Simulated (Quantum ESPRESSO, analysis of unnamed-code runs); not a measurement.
Records of electronic-structure calculations.

## A hop of O in SnO2 (P4_2/mnm), charge +2 (Quantum ESPRESSO)

The cell holds 71 atoms: 24 Sn and 47 O. Its edges and angles: a = 9.507 Å, b = 9.507 Å, c = 9.626 Å, α = 90.0°, β = 90.0°, γ = 90.0°. It derives from SnO2 (space group P4_2/mnm). Nearest the centre at fractional (0.375, 0.472, 0.417): O12 at 1.33 Å, Sn61 at 1.63 Å, O44 at 2.27 Å, O22 at 2.59 Å, Sn67 at 2.68 Å, O18 at 2.69 Å, Sn7 at 2.75 Å, O9 at 2.77 Å. The cell carries charge +2.

```
method                                  : Quantum ESPRESSO plane-wave DFT, PBEsol, GBRV 1.5 PBEsol potentials; relaxation of all atoms of a defect supercell at fixed charge in a uniform background (and 1 further level or step)
program                                 : Quantum ESPRESSO 7.5
settings of one run                     : cutoff 489.805 eV, 312 bands, potential files Sn: sn_pbesol_v1.4.uspp.F.UPF, O: o_pbesol_v1.2.uspp.F.UPF, valence Sn: 14.0, O: 6.0 e, potential kinds Sn: us, O: us, k points zone centre
cost                                    : 5 runs, 1.6 h in all on 4 MPI ranks of Arm Neoverse V1, shared host (the runs of this entry)
notes                                   : The cell carries charge +2 in a uniform background. What this leaves open: sampling at the zone centre alone can move energies of charged and open-shell states by tenths of an eV or more in cells of this size; spin–orbit coupling, which can matter with heavy atoms, is left out. The cutoff of 36 Ry is under the 40 Ry advised for these potentials.
barrier forward                         : 1.24 eV
barrier backward                        : 1.24 eV
end less start                          : 0.00 eV
hop length                              : 2.72 Å
band iterations, as the log counts them : 13
```

The top of the band lies 1.24 eV above the start and 1.24 eV above the end. With an assumed prefactor of 1e13 per second it gives one hop a second along this one path at about 480 K; whether such hops link up through the crystal wasn't checked.

[Logs are printed without paths, hosts, clocks, repeated set-up lines and the standing remarks that a program may print on its own settings, such as how far it seeks lower states.]

[Hosts, paths, dates, database ids (printed as entryN), source tags and the programs' standing remarks are cut or masked in the printed files.]
